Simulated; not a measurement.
# NaFeN (P6_3mc): bands and screening cutoff converge together, part 2 of 2

Can the band sum of G0W0 be converged at a fixed screening cutoff? A test on NaFeN (P6_3mc).

G0W0 on PBE, plane waves, PAW; PAW set soft_1. Known limits of the many-body steps: not at the basis limit; no spin polarisation; d states lean on the start; coarse k mesh.

So far. Step 7 (310 empty bands, screening to 150 eV): The G0W0 gap on the mesh is 0.701 eV.

In doubt: one-shot GW on d or f shells is unsure, so the values of those runs are not to be relied on.

### 8. 551 empty bands, screening to 220 eV

Input file input.yaml:

```yaml
crystal:
  lattice:
    - [2.9791986867, 0.0, 0.0]
    - [-1.4895993434, 2.5800617456, 0.0]
    - [0.0, 0.0, 9.67759076]
  atoms:
    - { symbol: Na, position: [0.66666667, 0.33333333, 0.76069016] }
    - { symbol: Na, position: [0.33333333, 0.66666667, 0.26069016] }
    - { symbol: Fe, position: [0.0, 0.0, 0.51816637] }
    - { symbol: Fe, position: [0.0, 0.0, 0.01816637] }
    - { symbol: "N", position: [0.33333333, 0.66666667, 0.56578347] }
    - { symbol: "N", position: [0.66666667, 0.33333333, 0.06578347] }
kpoints:
  mp_grid: { grid: [6, 6, 2] }
hamiltonian:
  xc: pbe
  pseudopotentials: { kind: paw, paw: { folder: soft_1 } }
scf:
  occupations: { method: fixed }
gw:
  n_empty_bands: 551
  ecut_chi: 220
  qp_bands: [v2, c2]
  qp_kpoints: band_edges
  screening: { model: contour_deformation }
```

Launch:

```console
dft run input.yaml --threads 2 --pin off --max-ram 92160MiB --backend cuda --events-out ev --progress --plain --runs-dir out --devices 1 --max-vram 13GiB
```

Numbers of over 12 decimals in the logs are rounded to 6 here.

The log of the run:

```text
GPUs: using 1 of 1 available (devices: 1).
[...]
GPU FFT provider: cuFFT
GPU libraries: cuBLAS 13.8.2, cuFFT 12.4.0, cuSOLVER 12.3.4
Crystal: 6 atoms, lattice volume = 74.387 Å³
Basis set: ecut = 420 eV, 1401 PW (Γ)
Bands: 36, of which v1, the nominal top of the filled ones, is band 30 counted from 1 (29 counted from 0)
Symmetry: 12 space group operations
[...]
k-points: 14 of 72
[...]
12    32     10.2612   -24.8198    -3.8061   -29.3543  0.6101    10.9721    10.9895  root ?
    13    29      9.5778   -29.9869     3.5213   -26.9029  0.6002    10.0059    10.0150  root
    13    30      9.5778   -29.9869     3.5213   -26.9029  0.6002    10.0059    10.0150  root
    13    31     10.2607   -24.8420    -3.7967   -29.3675  0.6100    10.9722    10.9895  root ?
    13    32     10.2607   -24.8420    -3.7967   -29.3675  0.6100    10.9722    10.9895  root ?
[key lines of the parts left out:]
SCF converged after 10 iterations
Free energy (F): -12702.303056 eV
Fermi energy:    9.924069 eV
```

It took 62 s on 1 × NVIDIA H100 80GB HBM3 (shared by 6 runs) with 2 threads of AMD EPYC 7R13 (Zen 3), shared host; peak memory 2.1 GiB; 1.7 min of CPU time.

The G0W0 gap on the mesh is 0.700 eV.

### 9. 168 empty bands, screening to 300 eV

Changes to input.yaml since step 8:

```diff
@@ -20,4 +20,4 @@
 gw:
-  n_empty_bands: 551
-  ecut_chi: 220
+  n_empty_bands: 168
+  ecut_chi: 300
   qp_bands: [v2, c2]
```

The log of the run:

```text
GPUs: using 1 of 1 available (devices: 1).
[...]
GPU FFT provider: cuFFT
GPU libraries: cuBLAS 13.8.2, cuFFT 12.4.0, cuSOLVER 12.3.4
Crystal: 6 atoms, lattice volume = 74.387 Å³
Basis set: ecut = 420 eV, 1401 PW (Γ)
Bands: 36, of which v1, the nominal top of the filled ones, is band 30 counted from 1 (29 counted from 0)
Symmetry: 12 space group operations
[...]
k-points: 14 of 72
[...]
12    32     10.2612   -24.8198    -3.5837   -29.3543  0.6034    11.2234    11.2120  root
    13    29      9.5778   -29.9869     3.7657   -26.9029  0.5928    10.2390    10.2594  root ?
    13    30      9.5778   -29.9869     3.7657   -26.9029  0.5928    10.2390    10.2594  root ?
    13    31     10.2607   -24.8420    -3.5743   -29.3675  0.6033    11.2234    11.2120  root
    13    32     10.2607   -24.8420    -3.5743   -29.3675  0.6033    11.2234    11.2120  root
[key lines of the parts left out:]
SCF converged after 10 iterations
Free energy (F): -12702.303056 eV
Fermi energy:    9.924069 eV
```

Wall time 29 s (1 × NVIDIA H100 80GB HBM3 (shared by 6 runs) with 2 threads); peak memory 2.8 GiB.

The G0W0 gap on the mesh is 0.677 eV.

### 10. 877 empty bands, screening to 300 eV

Changes to input.yaml since step 9:

```diff
@@ -20,3 +20,3 @@
 gw:
-  n_empty_bands: 168
+  n_empty_bands: 877
   ecut_chi: 300
```

The log of the run:

```text
GPUs: using 1 of 1 available (devices: 1).
[...]
GPU FFT provider: cuFFT
GPU libraries: cuBLAS 13.8.2, cuFFT 12.4.0, cuSOLVER 12.3.4
Crystal: 6 atoms, lattice volume = 74.387 Å³
Basis set: ecut = 420 eV, 1401 PW (Γ)
Bands: 36, of which v1, the nominal top of the filled ones, is band 30 counted from 1 (29 counted from 0)
Symmetry: 12 space group operations
[...]
k-points: 14 of 72
[...]
12    32     10.2612   -24.8198    -3.9069   -29.3543  0.6048    10.9364    10.8887  root
    13    29      9.5778   -29.9869     3.4929   -26.9029  0.5941     9.9782     9.9866  root ?
    13    30      9.5778   -29.9869     3.4929   -26.9029  0.5941     9.9782     9.9866  root ?
    13    31     10.2607   -24.8420    -3.8976   -29.3675  0.6047    10.9366    10.8886  root
    13    32     10.2607   -24.8420    -3.8976   -29.3675  0.6047    10.9366    10.8886  root
[key lines of the parts left out:]
SCF converged after 10 iterations
Free energy (F): -12702.303056 eV
Fermi energy:    9.924069 eV
```

Run time: 1.8 min. Hardware: 1 × NVIDIA H100 80GB HBM3 (shared by 6 runs) with 2 threads; peak memory 3.4 GiB.

The G0W0 gap on the mesh is 0.633 eV.

### 11. The grid

Start PBE, 6×6×2 mesh. Times are wall times on 1 × NVIDIA H100 80GB HBM3 (shared by 6 runs) with 2 threads of AMD EPYC 7R13 (Zen 3), shared host, good to a factor of about two.

| cutoff (eV) | plane waves at q = 0 | bands summed | gap (eV) | Σc valence (eV) | Σc conduction (eV) | time |
| --- | --- | --- | --- | --- | --- | --- |
| 50 | 65 | 89 | 0.818 | 2.61 | -3.26 | 12 s |
| 50 | 65 | 340 | 0.850 | 2.39 | -3.44 | 19 s |
| 100 | 177 | 198 | 0.721 | 2.39 | -3.57 | 17 s |
| 100 | 177 | 907 | 0.734 | 2.26 | -3.69 | 65 s |
| 150 | 289 | 89 | 0.658 | 2.69 | -3.33 | 16 s |
| 150 | 289 | 340 | 0.701 | 2.26 | -3.73 | 37 s |
| 220 | 575 | 581 | 0.700 | 2.18 | -3.81 | 62 s |
| 300 | 885 | 198 | 0.677 | 2.43 | -3.58 | 29 s |
| 300 | 885 | 907 | 0.633 | 2.15 | -3.90 | 1.8 min |

### 12. Summary of results

```json
{"89 bands, 50 eV": "0.818 eV", "340 bands, 50 eV": "0.850 eV", "198 bands, 100 eV": "0.721 eV", "907 bands, 100 eV": "0.734 eV", "89 bands, 150 eV": "0.658 eV", "340 bands, 150 eV": "0.701 eV", "581 bands, 220 eV": "0.700 eV", "198 bands, 300 eV": "0.677 eV", "907 bands, 300 eV": "0.633 eV", "mesh and start": "6×6×2, PBE"}
```

In words: At 50 eV, going from 89 to 340 bands moves the gap by +0.03 eV. At 100 eV, going from 198 to 907 bands moves the gap by +0.01 eV. At 150 eV, going from 89 to 340 bands moves the gap by +0.04 eV. At 300 eV, going from 198 to 907 bands moves the gap by −0.04 eV. At 89 bands, raising the cutoff from 50 to 150 eV moves it by −0.16 eV. At 340 bands, raising the cutoff from 50 to 150 eV moves it by −0.15 eV. At 198 bands, raising the cutoff from 100 to 300 eV moves it by −0.04 eV. At 907 bands, raising the cutoff from 100 to 300 eV moves it by −0.10 eV. Gaps are over the mesh's points; an edge off the mesh would be missed. A low cutoff hides what high bands add, so a band series at one cutoff can look settled before the gap is. The 6×6×2 mesh is coarse for this cell (its supercell is 18 Å along the shortest edge). The RPA ε∞ on it, from the PBE start, is 6.03 and 33.20; such meshes misread the long-range screening, most where the gap is narrow. The runs have no spin polarisation. For a closed low-spin shell that is the natural state; where a d or f shell is open it is a constraint, and the gap is then not the crystal's own. With d states at the gap, one-shot GW leans hard on its start.

[Paths, hosts, dates, memory and timing lines, banners, echoed tables and standing remarks are left out of the program output.]

[Logs are printed without paths, hosts, clocks, repeated set-up lines and the standing remarks that a program may print on its own settings, such as how far it seeks lower states.]

[Runs of the session that timed out or met a known fault of the program may be left out.]

[Cells called generated may have been cut or substituted from an entry of the Crystallography Open Database or the Materials Project.]

[Hosts, paths, dates, database ids (printed as entryN), source tags and the programs' standing remarks are cut or masked in the printed files.]
